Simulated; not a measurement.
# Bands by layer and vacuum level of monolayer SmSbTe, part 2 of 2

How far below the vacuum do the levels of monolayer SmSbTe lie, and where along the normal do they sit?

DFT, PBEsol+U, plane-wave PAW, default files, scalar-relativistic.

So far: Starting point; The crystal that the slab is cut from; Relaxation; Layer-resolved bands, DOS and potential.

In doubt: a part-filled 4f shell, where there is one, can sit in one of many states, so energies may not be the lowest and differences between runs may mislead; derivatives with an open 4f shell can jump between states, which bears on forces and vibrations.

### Step 4. Layer-resolved bands, DOS and potential (continued)

Regions along c: top from 12.4 to 18.3 Å, middle from 9.8 to 12.4 Å.

States with weight above 0.08 nearest the zero at M of the zone, within the window kept, -8.0 to 2.8 eV (levels that the program groups as degenerate share a row):

```tsv
E (eV)	weight, total	weight, top	weight, middle	spin
-1.51	2.00	0.77	0.45	up
-1.46	2.00	0.95	0.10	up
-1.31	2.00	0.98	0.03	up
-1.30	2.00	0.88	0.24	up
-1.29	2.00	0.99	0.02	up
-1.23	2.00	0.58	0.83	down
-1.10	2.00	0.91	0.18	down
-0.90	2.00	0.97	0.06	up
-0.67	2.00	0.95	0.09	up
-0.57	2.00	0.97	0.06	up
```

States with weight above 0.08 nearest the zero at X of the zone, within the window kept, -8.0 to 2.8 eV (levels that the program groups as degenerate share a row):

```tsv
E (eV)	weight, total	weight, top	weight, middle	spin
-1.31	2.00	0.97	0.05	up
-1.24	2.00	0.79	0.42	up
-1.03	2.00	0.93	0.14	up
-0.86	2.00	0.94	0.12	up
-0.50	2.00	0.23	1.54	down
-0.24	2.00	0.44	1.12	up
-0.24	2.00	0.37	1.25	down
-0.01	2.00	0.39	1.21	up
0.37	2.00	0.42	1.14	down
0.69	2.00	0.59	0.81	up
```

The largest force component on a free atom is 0.140 eV/Å. The relaxation held a dispersion term that this run leaves out, so the two needn't agree; the term doesn't enter the levels. At the Fermi level the DOS is 5.83 states/eV a cell, and on the broadened curves Te 5p holds 40 % of the total there.

### Step 5. With spin–orbit coupling

This step: DFT, PBEsol+U, plane-wave PAW, default files, with spin-orbit coupling.

Spin–orbit coupling splits and shifts levels of heavy atoms, so the bands are solved again with spinors.

Input file input.yaml:

```yaml
crystal:
  lattice:
    - [4.31000974, 0.0, 0.0]
    - [0.0, 4.31000974, 0.0]
    - [0.0, 0.0, 22.12910504]
  atoms:
    - { symbol: Te, position: [0.0, 0.5, 0.6471762973] }
    - { symbol: Sm, position: [0.5, 0.0, 0.6175485024], spin: 5.0, spin_axis: [0, 0, 1] }
    - { symbol: Sb, position: [0.5, 0.5, 0.5011007761] }
    - { symbol: Sb, position: [0.0, 0.0, 0.49889944] }
    - { symbol: Sm, position: [0.0, 0.5, 0.3824510224], spin: 5.0, spin_axis: [0, 0, 1] }
    - { symbol: Te, position: [0.5, 0.0, 0.3528239618] }
magnetization:
  noncollinear: true
  spin_orbit: true
kpoints:
  mp_grid: { grid: [10, 10, 1] }
  band_path:
    path: [[0.5, 0.5, 0.0], [0.0, 0.0, 0.0], [0.5, 0.0, 0.0], [0.5, 0.5, 0.0]]
    npoints: 20
scf:
  occupations: { method: fermi_dirac, width: 0.05 }
  n_extra_bands: 22
hamiltonian:
  xc: pbesol
  pseudopotentials: { kind: paw_fr }
  hubbard:
    projectors: ortho-atomic
    sites: [{ species: Sm, l: f, u_eff: 6 }]
output:
  forces: true
  write_potential: true
  volumetric_format: []
  fatbands: true
```

Started as:

```bash
$ dft run input.yaml --threads 4 --pin off --max-ram 14336MiB --backend cpu --events-out ev --progress --plain --runs-dir out
```

The job ended after 58 min (4 threads of Arm Neoverse V1, shared host; peak memory 6.4 GiB).

Residual by cycle:

cycle, log10 residual and a bar from the least value:
```
        1        1.7 ##############################
        9       -1.7 #################
       17       -0.8 ####################
       25       -2.6 #############
       33       -5.9 #
       41       -6.0 
       50       -4.4 ######
       58       -3.5 ##########
       66       -1.9 ################
       74       -5.6 ##
       82       -4.6 ######
       90       -4.6 #####
```

The run was cut off at its time limit.

After 90 cycles the residual stands at 2.4e-5.

### Step 6. Before relaxation

This step: DFT, PBEsol+U, plane-wave PAW, default files, scalar-relativistic.

The unrelaxed cell shows how much of the result comes from relaxation.

Input file input.yaml:

```yaml
crystal:
  lattice:
    - [4.31000974, 0.0, 0.0]
    - [0.0, 4.31000974, 0.0]
    - [0.0, 0.0, 22.12910504]
  atoms:
    - { symbol: Te, position: [0.0, 0.5, 0.661079832] }
    - { symbol: Sm, position: [0.5, 0.0, 0.617908527], spin: 5.0 }
    - { symbol: Sb, position: [0.5, 0.5, 0.5] }
    - { symbol: Sb, position: [0.0, 0.0, 0.5] }
    - { symbol: Sm, position: [0.0, 0.5, 0.382091473], spin: 5.0 }
    - { symbol: Te, position: [0.5, 0.0, 0.338920168] }
magnetization:
  spin_polarized: true
kpoints:
  mp_grid: { grid: [10, 10, 1] }
scf:
  occupations: { method: fermi_dirac, width: 0.05 }
  n_extra_bands: 12
hamiltonian:
  xc: pbesol
  pseudopotentials: { kind: paw }
  hubbard:
    projectors: ortho-atomic
    sites: [{ species: Sm, l: f, u_eff: 6 }]
output:
  forces: true
  write_potential: true
  volumetric_format: []
  dos:
    projected: true
    de: 0.05
    e_range: [-30, 12]
    method: { smearing: { sigma: 0.15, scheme: gaussian } }
  eigenstates:
    kpoints:
      - [0.5, 0.5, 0.0]
      - [0.475, 0.475, 0.0]
      - [0.45, 0.45, 0.0]
      - [0.425, 0.425, 0.0]
      - [0.4, 0.4, 0.0]
      - [0.375, 0.375, 0.0]
      # [... 40 more points ...]
      - [0.5, 0.42857143, 0.0]
      - [0.5, 0.46428571, 0.0]
    e_range: [-8.0, 4.0]
    unfold:
      supercell_matrix: [[1, 0, 0], [0, 1, 0], [0, 0, 1]]
      layers:
        axis: 3
        edges: [0.158163, 0.441046, 0.441146, 0.558854, 0.558954, 0.841837]
```

Run time: 7.9 min. Hardware: 4 threads; peak memory 2.4 GiB.

This step gave:

```
free energy                                    : -42912.0887 eV
energy at zero smearing                        : -42912.0684 eV
smearing term TS                               : 0.04062 eV
Fermi energy                                   : 1.542 eV
magnetization                                  : 10.82 μB
absolute magnetization                         : 12.63 μB
site moments                                   : -0.2608, 5.766, -0.06545, -0.06545, 5.766, -0.2609 μB
symmetry operations                            : 2
share of occupied states in no projected shell : 0.0025 of the occupied states in the window
DOS at the Fermi level                         : 5.14 states/eV/cell
work function, upper face                      : 5.287 eV
work function, lower face                      : 5.287 eV
```

A(k,E), total, spin up over k along the path and E. Zero: Fermi level.

Values in eV⁻¹, 12 rows by 16 columns, each cell a mean:
```
 0.3  0.3  0.7  0.5  0.9  1.7  1.0  1.3  2.4  1.1  0.4  0.4  1.3  0.7  0.3  0.3
 0.3  0.3  0.4  0.8  0.8  0.8  1.2  0.9  0.6  1.6  0.9  0.8  1.2  0.3  0.3  0.3
 0.6  0.7  1.1  1.7  2.1  1.8  2.6  2.3  1.8  2.1  3.4  3.3  2.1  1.5  0.7  0.6
 4.4  4.3  4.2  4.9  5.8  5.7  5.0  5.3  5.3  4.7  4.7  4.8  3.9  3.8  4.2  4.3
11.3 10.8 10.8 11.0 10.7 10.1 10.0 10.0 10.3 10.7 11.0 11.1 10.6 10.7 11.0 11.4
 4.7  4.9  4.6  3.8  3.2  3.4  2.8  3.1  4.2  4.4  3.6  3.5  4.2  4.1  4.8  4.7
 0.6  0.8  1.6  1.4  1.4  1.8  2.4  2.2  1.6  1.5  2.0  2.1  2.7  2.2  0.7  0.6
 0.4  0.9  0.6  1.0  1.2  0.9  0.9  0.8  0.6  0.5  0.5  0.4  0.4  1.3  1.0  0.3
 1.7  1.3  0.9  0.5  0.2  0.2  0.2  0.2  0.2  0.2  0.2  0.2  0.2  0.2  1.3  1.7
 0.4  0.2  0.2  0.1  0.1  0.4  0.9  0.6  0.1  0.1  0.1  0.1  0.1  0.1  0.2  0.4
 0.1  0.1  0.1  0.1  0.5  0.7  0.2  0.5  0.6  0.1  0.1  0.1  0.1  0.1  0.1  0.1
 0.1  0.1  0.1  0.7  0.6  0.1  0.1  0.1  0.5  0.5  0.0  0.0  0.0  0.0  0.1  0.1
```
Columns: k along the path (Å⁻¹) from 0 to 2.49; rows upwards: E (eV) from -7.7 to 2.76.

Peaks of A(k,E) at the labelled points: for each region the eleven nearest the zero at most, each over 6 % of that point's highest, and the highest may be left out; weight and spread sum the levels within three half widths or 0.3 eV, so near peaks share levels. Peaks of the spectral function:

```tsv
point	weight on	E (eV)	A (1/eV)	weight near the peak	rms spread of levels (eV)
M	total	-4.88	6.452	4	0.018
M	total	-1.68	16.8	20	0.238
M	total	-1.22	20.26	24	0.296
M	top	-1.68	7.924	8.848	0.239
M	top	-1.24	8.612	10.74	0.304
M	middle	-4.88	5.721	3.618	0.018
M	middle	-1.2	3.078	2.523	0.181
Γ	total	-5.66	3.278	2	0.022
Γ	total	-3.38	4.159	6	0.277
Γ	total	-2.8	7.153	5	0.228
Γ	total	-0.96	13.28	14	0.275
Γ	total	-0.2	10.34	12	0.319
Γ	total	0.12	11.23	10	0.185
Γ	total	1.7	2.546	2	0.188
Γ	total	2.04	2.594	2	0.188
Γ	top	-3.38	1.003	0.714	0.256
Γ	top	-2.8	0.626	0.452	0.279
Γ	top	-0.96	6.349	6.679	0.27
Γ	top	-0.2	4.901	5.446	0.306
Γ	top	0.14	5.091	4.675	0.189
Γ	top	1.68	1.154	0.954	0.188
Γ	top	2.02	1.145	0.954	0.188
Γ	middle	-5.66	2.875	1.8	0.022
Γ	middle	-3.36	2.161	4.569	0.238
Γ	middle	-2.8	5.897	4.094	0.182
Γ	middle	-0.74	0.881	0.576	0.189
Γ	middle	0.08	1.088	0.648	0.061
X	total	-2.98	6.757	4	0.031
X	total	-1.18	17.48	20	0.304
X	total	-0.2	10.46	12	0.335
X	top	-2.98	2.887	1.719	0.031
X	top	-1.24	7.585	8.692	0.301
X	top	-0.2	2.754	3.097	0.356
X	top	0.58	1.622	1.398	0.214
X	middle	-2.98	0.981	0.561	0.031
X	middle	-1.64	1.712	2.165	0.285
X	middle	-1.08	2.741	2.199	0.262
X	middle	-0.2	4.952	5.802	0.272
```

Maxima picked by a test of local sharpness, so broad peaks and shoulders can be missing; peaks within 0.45 eV of a curve's cut are left out. Valence peaks, by row:

```tsv
photon energy (eV)	binding energy (eV)	height (% of the maximum within 13 eV)	main shell	its share (%)
21.2	9.5	7.01	Sm 5d	72.28
21.2	1.3	100	Te 5p	46.21
100	28.6	17.29	Sb 4d	99.84
100	1.15	100	Sm 4f	98.38
150	1.15	100	Sm 4f	98.68
1487	28.6	100.1	Sb 4d	99.78
1487	18.05	21.64	Sm 5p	92.3
1487	16.25	22.82	Sm 5p	93.83
1487	9.55	11.3	Te 5s	63.54
1487	1.2	100	Sm 4f	81.75
8048	28.6	104.4	Sb 4d	98.73
8048	18.05	128.1	Sm 5p	97.76
8048	16.25	137.5	Sm 5p	97.64
8048	9.6	83.36	Te 5s	71.51
8048	1.35	100	Te 5p	56.17
```

From the Fermi level. The planar mean, electrostatic potential by z:

z (Å), planar mean, electrostatic potential (eV) and a bar from the least value:
```
      0.0        5.3 ##############################
      0.5        5.3 ##############################
      1.0        5.3 ##############################
      1.5        5.3 ##############################
      2.0        5.3 ##############################
      2.5        5.3 ##############################
      3.0        5.3 ##############################
      3.5        5.3 ##############################
      4.0        5.3 ##############################
      4.5        5.3 ##############################
      5.0        5.2 ##############################
      5.5        5.1 ##############################
      6.0        4.6 #############################
      6.5        2.5 ########################
      7.0       -0.3 ###################
      7.5       -0.6 ##################
      8.0       -7.0 ######
      8.5       -7.4 #####
      9.0       -2.8 ##############
      9.5        1.0 ######################
     10.0        0.0 ###################
     10.5       -6.7 ######
     11.0       -9.9 
     11.5       -8.1 ####
     12.0       -1.5 #################
     12.5        1.4 ######################
     13.0       -1.6 ################
     13.5       -6.3 #######
     14.0       -8.1 ####
     14.5       -1.9 ################
     15.0       -0.2 ###################
     15.5        1.4 ######################
     16.0        4.3 ############################
     16.5        5.0 #############################
     17.0        5.2 ##############################
     17.5        5.3 ##############################
     18.0        5.3 ##############################
     18.5        5.3 ##############################
     19.0        5.3 ##############################
     19.5        5.3 ##############################
     20.0        5.3 ##############################
     20.5        5.3 ##############################
     21.0        5.3 ##############################
     21.5        5.3 ##############################
```

Spectra as before, but with a recipe of its own (widths, and in some runs the light), which changes peak heights and what is resolved: Gaussian 0.45 eV, Lorentzian 0.2 eV plus 0.08 times the binding energy, linear light, analyser at 54.7°, emission 0° from the normal, Fermi edge at 20 K; some photon energies differ too.

Levels are drawn here with a half width of 0.2 eV, so heights of A(k,E) don't compare between steps with other widths.

Side by side:

```tsv
quantity	this run	base run	difference
work function, upper face (eV)	5.2867	4.7543	0.532
work function, lower face (eV)	5.2867	4.7543	0.532
DOS at the Fermi level (states/eV/cell)	5.14	5.8274	-0.687
```

The two runs differ clearly in the work function, upper face: 5.29 eV against 4.75 eV.

### Step 7. What came out

| Property | Result |
| --- | --- |
| work function | 4.75 eV |

In words: The Fermi level of monolayer SmSbTe lies 4.75 eV below the vacuum. At 21.2 eV the valence spectrum has its highest listed peaks within 10.8 eV at 0.1 eV (Te 5p), 1.8 eV (Te 5p) and 3.3 eV (mixed, Te 5p leading). At 1486.7 eV the valence spectrum has its highest listed peak within 13 eV at 1.3 eV (Sm 4f), and the deeper Sb 4d line at 28.7 eV is higher still (without the spin–orbit splitting that a measurement shows). The shell named is the one with most of the intensity, cross sections included, not always the one with most states there. With the starting positions, the work function moves from 4.75 to 5.29 eV. The state is magnetic, reached from one typed start. The structure comes from a computed Materials Project entry, not from a measurement. The in-plane lattice is the parent's, not this functional's own. Band theory can't give the multiplets or the screened and unscreened peaks that open f shells show in photoemission, so the f part is a rough guide. Small or evenly spaced maxima in the DOS and spectra can be ripples of the k-mesh. Spin–orbit coupling is left out, which matters for the heavy atoms here.

[Logs are printed without paths, hosts, clocks, repeated set-up lines and the standing remarks that a program may print on its own settings, such as how far it seeks lower states.]

[Hosts, paths, dates, database ids (printed as entryN), source tags and the programs' standing remarks are cut or masked in the printed files.]

[Maps of the electrostatic potential energy from the program leave out the sawtooth potential of an applied field or a dipole correction, so their vacuum need not be flat; work functions include it.]
